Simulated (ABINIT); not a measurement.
# Beyond one shot: CsBH4 (F-43m), part 2 of 3

Aim: iterate the self-energy on CsBH4 (F-43m) and follow the gap from cycle to cycle.

ABINIT 10.8.3; LDA and many-body steps on it, plane waves. Known limits of the many-body steps: not at the basis limit; no spin-orbit coupling; coarse k mesh.

So far. Step 4 (G0W0): The gap on the mesh goes from 5.30 eV to 7.94 eV, a correction of +2.65 eV. Step 5 (Self-consistent COHSEX, cycle 1): Against G0W0 in ABINIT (2×2×2 mesh, 48 bands, screening to 87.1 eV, Godby-Needs plasmon pole), the gap moves by +1.303 eV.

## 6. Screening, 2×2×2 mesh, 48 bands, screening to 87.1 eV

This step: RPA screening on LDA, plane waves, norm-conserving pseudopotentials.

run.abi

```
acell 3*1.0 Angstrom
rprim 
  0.000000000000 3.665985860000 3.665985860000
  3.665985860000 0.000000000000 3.665985860000
  3.665985860000 3.665985860000 0.000000000000
ntypat 3
znucl 55 5 1
natom 6
typat 1 2 3 3 3 3
xred 
  0.000000000000 0.000000000000 0.000000000000
  0.500000000000 0.500000000000 0.500000000000
  0.596621622500 0.596621622500 0.596621622500
  0.210135132500 0.596621622500 0.596621622500
  0.596621622500 0.596621622500 0.210135132500
  0.596621622500 0.210135132500 0.596621622500
pp_dirpath "pseudos"
pseudos "Cs.upf, B.upf, H.upf"
ecut 34
ngkpt 2 2 2
nshiftk 1
shiftk 0 0 0
kptopt 1
chksymbreak 0
istwfk *1
occopt 1
irdwfk 1
optdriver 3
nband 48
ecuteps 3.2
inclvkb 2
awtr 1
symchi 1
gwcalctyp 27
nfreqre 1
nfreqim 0
mbpt_sciss 3.945 eV
nqptdm 1
qptdm 
  0 0 0
indata_prefix "in"
outdata_prefix "out"
tmpdata_prefix "tmp"
```

Command:

```
$ OMP_NUM_THREADS=1 mpirun -n 4 abinit run.abi > log
```

Log:

```text
.Version 10.8.3 of ABINIT. v10.8.2 released Aug 2026.

 Symmetries : space group F-4 3 m (#216); Bravais cF (face-center cubic)
[... echo of the input left out ...]
== DATASET  1 ==================================================================
-   mpi_nproc: 4, omp_nthreads: 1 (-1 if OMP is not activated)

--- !DatasetInfo
iteration_state: {dtset: 1, }
dimensions: {natom: 6, nkpt: 3, mband: 48, nsppol: 1, nspinor: 1, nspden: 1, mpw: 6346, }
cutoff_energies: {ecut:  34.0, pawecutdg:  -1.0, }
electrons: {nelect:   1.60000000E+01, charge:   0.00000000E+00, occopt:   1.00000000E+00, tsmear:   1.00000000E-02, }

 SCREENING: Calculation of the susceptibility and dielectric matrices

 Based on a program developped by R.W. Godby, V. Olevano, G. Onida, and L. Reining.
 Incorporated in ABINIT by V. Olevano, G.-M. Rignanese, and M. Torrent.
.Using double precision arithmetic ; gwpc =  8

[... cell and pseudopotentials left out ...]
--------------------------------------------------------------------------------

 ==== K-mesh for the wavefunctions ====
 Number of points in the irreducible wedge :     3
[... list of points left out ...]
 Together with 24 symmetry operations and time-reversal symmetry
 yields     8 points in the full Brillouin Zone.

 ==== Q-mesh for the screening function ====
 Number of points in the irreducible wedge :     3
[... list of points left out ...]
 Together with 24 symmetry operations and time-reversal symmetry
 yields     8 points in the full Brillouin Zone.

 setmesh: FFT mesh size selected  =    36x   36x   36
          total number of points  =        46656

 vcoul_init : cutoff-mode = AUXILIARY_FUNCTION
 q-points for optical limit:   1
     1)      0.000010    0.000020    0.000030

 Dielectric matrix will be calculated only for some
 selected q points provided by the user through the input variables
 nqptdm and qptdm

- screening: taking advantage of time-reversal symmetry
- Maximum band index for partially occupied states nbvw = 8
- Remaining bands to be divided among processors   nbcw = 40
- Number of bands treated by each node ~10

 rdqps: reading QP wavefunctions of the previous step
        looking for file in_QPS
 file not found, 1st iteration initialized with KS eigenelements

 screening : performing a first self-consistency
 update of the energies in W by a scissor operator
 applying a scissor operator of [eV] :   3.945

 Number of electrons calculated from density =   16.0000; Expected =   16.0000
 average of density, n =  0.024061
 r_s =    2.1488
 omega_plasma =   14.9629 [eV]

 calculating chi0 at frequencies [eV] :
  1    0.000000E+00    0.000000E+00

--------------------------------------------------------------------------------
  q-point number  1        q = ( 0.000000, 0.000000, 0.000000) [r.l.u.]
--------------------------------------------------------------------------------
[... chi0 elements left out ...]
 For q-point:  0.000010 0.000020 0.000030
  dielectric constant =   1.9937
  dielectric constant without local fields =   2.2299

  Average fulfillment of the sum rule on Im[epsilon] for q-point    1 :     70.14  [%]
[... wings left out ...]
== END DATASET(S) ==============================================================
================================================================================

 -outvars: echo values of variables after computation  --------
           etotal      0.0000000000E+00
            nband          48
             nkpt           3
          spgroup         216
 [... the other variables as echoed above ...]

 Calculation completed.
```

It took 4.1 s on 4 MPI ranks of Arm Neoverse V1, shared host; peak memory 0.68 GiB; 16 s of CPU time.

This step gave:

```
ε∞ with local fields, on this mesh, along the program's q direction : 1.994
the same without local fields                                       : 2.230
plasma frequency                                                    : 14.96 eV
plane waves in the screening matrix                                 : 169
```

This screening uses the functional's bands under a rigid shift, the mean opening of the cycle before.

## 7. Screening, 2×2×2 mesh, 48 bands, screening to 87.1 eV

This step: RPA screening on LDA from quasiparticle energies and orbitals, plane waves, norm-conserving pseudopotentials.

Edit run.abi of step 6 so:

```diff
@@ -36,6 +36,7 @@
 nfreqim 0
-mbpt_sciss 3.945 eV
-nqptdm 1
+irdqps 1
+nqptdm 2
 qptdm 
-  0 0 0
+  0.5000000000 0.0000000000 0.0000000000
+  0.5000000000 0.5000000000 0.0000000000
 indata_prefix "in"
```

mrgscr.stdin

```
2
merged
q0_SCR
out_SCR
1
```

Command:

```
$ OMP_NUM_THREADS=1 mpirun -n 4 abinit run.abi > log; mrgscr < mrgscr.stdin
```

Log:

```text
.Version 10.8.3 of ABINIT. v10.8.2 released Aug 2026.

 Symmetries : space group F-4 3 m (#216); Bravais cF (face-center cubic)
[... echo of the input left out ...]
== DATASET  1 ==================================================================
-   mpi_nproc: 4, omp_nthreads: 1 (-1 if OMP is not activated)

--- !DatasetInfo
iteration_state: {dtset: 1, }
dimensions: {natom: 6, nkpt: 3, mband: 48, nsppol: 1, nspinor: 1, nspden: 1, mpw: 6346, }
cutoff_energies: {ecut:  34.0, pawecutdg:  -1.0, }
[...]
q-point number  2        q = ( 0.500000, 0.500000, 0.000000) [r.l.u.]
--------------------------------------------------------------------------------
[... chi0 elements left out ...]
  Average fulfillment of the sum rule on Im[epsilon] for q-point    3 :     84.44  [%]

== END DATASET(S) ==============================================================
================================================================================

 -outvars: echo values of variables after computation  --------
           etotal      0.0000000000E+00
            nband          48
             nkpt           3
          spgroup         216
 [... the other variables as echoed above ...]

 Calculation completed.
```

It took 3.5 s on 4 MPI ranks; peak memory 0.41 GiB.

Numbers from this step:

```yaml
plasma_frequency: 14.96 eV
plane_waves_in_the_screening_matrix: 169
```

This screening reads the quasiparticle levels of the cycle before.

## 8. Self-consistent COHSEX, cycle 2

The corrected levels of the last cycle go back in.

This step: self-consistent COHSEX on LDA, plane waves, norm-conserving pseudopotentials.

Edit run.abi of step 7 so:

```diff
@@ -27,16 +27,19 @@
 irdwfk 1
-optdriver 3
+optdriver 4
 nband 48
-ecuteps 3.2
-inclvkb 2
-awtr 1
-symchi 1
 gwcalctyp 27
-nfreqre 1
-nfreqim 0
-irdqps 1
-nqptdm 2
-qptdm 
+ecutsigx 34
+symsigma 0
+nkptgw 3
+kptgw 
+  0.0000000000 0.0000000000 0.0000000000
   0.5000000000 0.0000000000 0.0000000000
   0.5000000000 0.5000000000 0.0000000000
+bdgw 
+  1 15
+  1 15
+  1 15
+ecuteps 3.2
+irdscr 1
+irdqps 1
 indata_prefix "in"
```

Command:

```
$ OMP_NUM_THREADS=1 mpirun -n 4 abinit run.abi > log
```

Log:

```text
.Version 10.8.3 of ABINIT. v10.8.2 released Aug 2026.

 Symmetries : space group F-4 3 m (#216); Bravais cF (face-center cubic)
[... echo of the input left out ...]
== DATASET  1 ==================================================================
-   mpi_nproc: 4, omp_nthreads: 1 (-1 if OMP is not activated)

--- !DatasetInfo
iteration_state: {dtset: 1, }
dimensions: {natom: 6, nkpt: 3, mband: 48, nsppol: 1, nspinor: 1, nspden: 1, mpw: 6346, }
cutoff_energies: {ecut:  34.0, pawecutdg:  -1.0, }
[...]
Convergence of QP corrections
 >>>>> For spin  1 <<<<<
.  kptgw no:  1; Maximum DeltaE = (   0.574   0.000) for band index:  9
.  kptgw no:  2; Maximum DeltaE = (   0.610  -0.000) for band index: 10
.  kptgw no:  3; Maximum DeltaE = (   0.589  -0.000) for band index: 11

== END DATASET(S) ==============================================================
================================================================================

 -outvars: echo values of variables after computation  --------
           etotal      0.0000000000E+00
            nband          48
             nkpt           3
          spgroup         216
 [... the other variables as echoed above ...]

 Calculation completed.
```

It took 6.7 s on 4 MPI ranks; peak memory 0.86 GiB.

Numbers from this step:

* quasiparticle gap on the points computed: 9.707 eV
* gap of the density functional on the mesh: 5.297 eV
* k of the valence top: 0.5, 0.5, 0
* k of the conduction bottom: 0.5, 0.5, 0
* least direct quasiparticle gap on the computed points: 9.707 eV

Against the cycle before, the gap moves by +0.461 eV.

## 9. Screening, 2×2×2 mesh, 48 bands, screening to 87.1 eV

This step: RPA screening on LDA, plane waves, norm-conserving pseudopotentials.

Edit run.abi of step 8 so:

```diff
@@ -27,19 +27,15 @@
 irdwfk 1
-optdriver 4
+optdriver 3
 nband 48
+ecuteps 3.2
+inclvkb 2
+awtr 1
+symchi 1
 gwcalctyp 27
-ecutsigx 34
-symsigma 0
-nkptgw 3
-kptgw 
-  0.0000000000 0.0000000000 0.0000000000
-  0.5000000000 0.0000000000 0.0000000000
-  0.5000000000 0.5000000000 0.0000000000
-bdgw 
-  1 15
-  1 15
-  1 15
-ecuteps 3.2
-irdscr 1
-irdqps 1
+nfreqre 1
+nfreqim 0
+mbpt_sciss 4.419 eV
+nqptdm 1
+qptdm 
+  0 0 0
 indata_prefix "in"
```

Log:

```text
.Version 10.8.3 of ABINIT. v10.8.2 released Aug 2026.

 Symmetries : space group F-4 3 m (#216); Bravais cF (face-center cubic)
[... echo of the input left out ...]
== DATASET  1 ==================================================================
-   mpi_nproc: 4, omp_nthreads: 1 (-1 if OMP is not activated)

--- !DatasetInfo
iteration_state: {dtset: 1, }
dimensions: {natom: 6, nkpt: 3, mband: 48, nsppol: 1, nspinor: 1, nspden: 1, mpw: 6346, }
cutoff_energies: {ecut:  34.0, pawecutdg:  -1.0, }
[...]
[... chi0 elements left out ...]
 For q-point:  0.000010 0.000020 0.000030
  dielectric constant =   1.9643
  dielectric constant without local fields =   2.1892

  Average fulfillment of the sum rule on Im[epsilon] for q-point    1 :     71.65  [%]
[... wings left out ...]
== END DATASET(S) ==============================================================
================================================================================

 -outvars: echo values of variables after computation  --------
           etotal      0.0000000000E+00
            nband          48
             nkpt           3
          spgroup         216
 [... the other variables as echoed above ...]

 Calculation completed.
```

It took 4 s on 4 MPI ranks; peak memory 0.68 GiB.

This step gave:

```
ε∞ with local fields, on this mesh, along the program's q direction : 1.964
the same without local fields                                       : 2.189
plasma frequency                                                    : 14.96 eV
plane waves in the screening matrix                                 : 169
```

This screening uses the functional's bands under a rigid shift, the mean opening of the cycle before.

## 10. Screening, 2×2×2 mesh, 48 bands, screening to 87.1 eV

This step: RPA screening on LDA from quasiparticle energies and orbitals, plane waves, norm-conserving pseudopotentials.

Edit run.abi of step 9 so:

```diff
@@ -36,6 +36,7 @@
 nfreqim 0
-mbpt_sciss 4.419 eV
-nqptdm 1
+irdqps 1
+nqptdm 2
 qptdm 
-  0 0 0
+  0.5000000000 0.0000000000 0.0000000000
+  0.5000000000 0.5000000000 0.0000000000
 indata_prefix "in"
```

mrgscr.stdin is that of step 7.

Command:

```
$ OMP_NUM_THREADS=1 mpirun -n 4 abinit run.abi > log; mrgscr < mrgscr.stdin
```

Log:

```text
.Version 10.8.3 of ABINIT. v10.8.2 released Aug 2026.

 Symmetries : space group F-4 3 m (#216); Bravais cF (face-center cubic)
[... echo of the input left out ...]
== DATASET  1 ==================================================================
-   mpi_nproc: 4, omp_nthreads: 1 (-1 if OMP is not activated)

--- !DatasetInfo
iteration_state: {dtset: 1, }
dimensions: {natom: 6, nkpt: 3, mband: 48, nsppol: 1, nspinor: 1, nspden: 1, mpw: 6346, }
cutoff_energies: {ecut:  34.0, pawecutdg:  -1.0, }
[...]
q-point number  2        q = ( 0.500000, 0.500000, 0.000000) [r.l.u.]
--------------------------------------------------------------------------------
[... chi0 elements left out ...]
  Average fulfillment of the sum rule on Im[epsilon] for q-point    3 :     85.58  [%]

== END DATASET(S) ==============================================================
================================================================================

 -outvars: echo values of variables after computation  --------
           etotal      0.0000000000E+00
            nband          48
             nkpt           3
          spgroup         216
 [... the other variables as echoed above ...]

 Calculation completed.
```

Run time: 3.5 s. Hardware: 4 MPI ranks; peak memory 0.41 GiB; 14 s of CPU time.

Numbers from this step:

| Item | Value |
| --- | --- |
| plasma frequency | 14.96 eV |
| plane waves in the screening matrix | 169 |

This screening reads the quasiparticle levels of the cycle before.

## 11. Self-consistent COHSEX, cycle 3

This step: self-consistent COHSEX on LDA, plane waves, norm-conserving pseudopotentials.

Edit run.abi of step 10 so:

```diff
@@ -27,16 +27,19 @@
 irdwfk 1
-optdriver 3
+optdriver 4
 nband 48
-ecuteps 3.2
-inclvkb 2
-awtr 1
-symchi 1
 gwcalctyp 27
-nfreqre 1
-nfreqim 0
-irdqps 1
-nqptdm 2
-qptdm 
+ecutsigx 34
+symsigma 0
+nkptgw 3
+kptgw 
+  0.0000000000 0.0000000000 0.0000000000
   0.5000000000 0.0000000000 0.0000000000
   0.5000000000 0.5000000000 0.0000000000
+bdgw 
+  1 15
+  1 15
+  1 15
+ecuteps 3.2
+irdscr 1
+irdqps 1
 indata_prefix "in"
```

Command:

```
$ OMP_NUM_THREADS=1 mpirun -n 4 abinit run.abi > log
```

Log:

```text
.Version 10.8.3 of ABINIT. v10.8.2 released Aug 2026.

 Symmetries : space group F-4 3 m (#216); Bravais cF (face-center cubic)
[... echo of the input left out ...]
== DATASET  1 ==================================================================
-   mpi_nproc: 4, omp_nthreads: 1 (-1 if OMP is not activated)

--- !DatasetInfo
iteration_state: {dtset: 1, }
dimensions: {natom: 6, nkpt: 3, mband: 48, nsppol: 1, nspinor: 1, nspden: 1, mpw: 6346, }
cutoff_energies: {ecut:  34.0, pawecutdg:  -1.0, }
[...]
Convergence of QP corrections
 >>>>> For spin  1 <<<<<
.  kptgw no:  1; Maximum DeltaE = (   0.049  -0.000) for band index: 14
.  kptgw no:  2; Maximum DeltaE = (   0.051   0.000) for band index: 15
.  kptgw no:  3; Maximum DeltaE = (   0.052   0.000) for band index: 14

== END DATASET(S) ==============================================================
================================================================================

 -outvars: echo values of variables after computation  --------
           etotal      0.0000000000E+00
            nband          48
             nkpt           3
          spgroup         216
 [... the other variables as echoed above ...]

 Calculation completed.
```

Run time: 7.3 s. Hardware: 4 MPI ranks; peak memory 0.86 GiB.

This step gave:

| Quantity | Value |
| --- | --- |
| quasiparticle gap on the points computed | 9.778 eV |
| gap of the density functional on the mesh | 5.297 eV |
| k of the valence top | 0.5, 0.5, 0 |
| k of the conduction bottom | 0.5, 0.5, 0 |
| least direct quasiparticle gap on the computed points | 9.778 eV |

Against the cycle before, the gap moves by +0.071 eV.

## 12. Screening, 2×2×2 mesh, 48 bands, screening to 87.1 eV

This step: RPA screening on LDA, plane waves, norm-conserving pseudopotentials.

Edit run.abi of step 11 so:

```diff
@@ -27,19 +27,15 @@
 irdwfk 1
-optdriver 4
+optdriver 3
 nband 48
+ecuteps 3.2
+inclvkb 2
+awtr 1
+symchi 1
 gwcalctyp 27
-ecutsigx 34
-symsigma 0
-nkptgw 3
-kptgw 
-  0.0000000000 0.0000000000 0.0000000000
-  0.5000000000 0.0000000000 0.0000000000
-  0.5000000000 0.5000000000 0.0000000000
-bdgw 
-  1 15
-  1 15
-  1 15
-ecuteps 3.2
-irdscr 1
-irdqps 1
+nfreqre 1
+nfreqim 0
+mbpt_sciss 4.489 eV
+nqptdm 1
+qptdm 
+  0 0 0
 indata_prefix "in"
```

Log:

```text
.Version 10.8.3 of ABINIT. v10.8.2 released Aug 2026.

 Symmetries : space group F-4 3 m (#216); Bravais cF (face-center cubic)
[... echo of the input left out ...]
== DATASET  1 ==================================================================
-   mpi_nproc: 4, omp_nthreads: 1 (-1 if OMP is not activated)

--- !DatasetInfo
iteration_state: {dtset: 1, }
dimensions: {natom: 6, nkpt: 3, mband: 48, nsppol: 1, nspinor: 1, nspden: 1, mpw: 6346, }
cutoff_energies: {ecut:  34.0, pawecutdg:  -1.0, }
[...]
[... chi0 elements left out ...]
 For q-point:  0.000010 0.000020 0.000030
  dielectric constant =   1.9601
  dielectric constant without local fields =   2.1834

  Average fulfillment of the sum rule on Im[epsilon] for q-point    1 :     71.87  [%]
[... wings left out ...]
== END DATASET(S) ==============================================================
================================================================================

 -outvars: echo values of variables after computation  --------
           etotal      0.0000000000E+00
            nband          48
             nkpt           3
          spgroup         216
 [... the other variables as echoed above ...]

 Calculation completed.
```

Wall time 4 s (4 MPI ranks); peak memory 0.68 GiB; 16 s of CPU time.

Numbers from this step:

```yaml
eps_infinity_with_local_fields_on_this_mesh_along_the_program_s_q_direction: 1.960
the_same_without_local_fields: 2.183
plasma_frequency: 14.96 eV
plane_waves_in_the_screening_matrix: 169
```

This screening uses the functional's bands under a rigid shift, the mean opening of the cycle before.

(Continued in part 3 of 3.)

[Paths, hosts, dates, memory and timing lines, banners, echoed tables and standing remarks are left out of the program output.]

[Logs are printed without paths, hosts, clocks, repeated set-up lines and the standing remarks that a program may print on its own settings, such as how far it seeks lower states.]

[Runs of the session that timed out or met a known fault of the program may be left out.]

[Hosts, paths, dates, database ids (printed as entryN), source tags and the programs' standing remarks are cut or masked in the printed files.]

[G0W0 gaps are taken among the corrected bands and points alone; a level outside them can change the order at an edge.]

[Where the unnamed code stands beside ABINIT at settings called matched, ABINIT's density can come from a denser mesh and the files from another edition; pairs whose starting gaps differed by over 0.03 eV were left out, so agreement reads better than it is.]
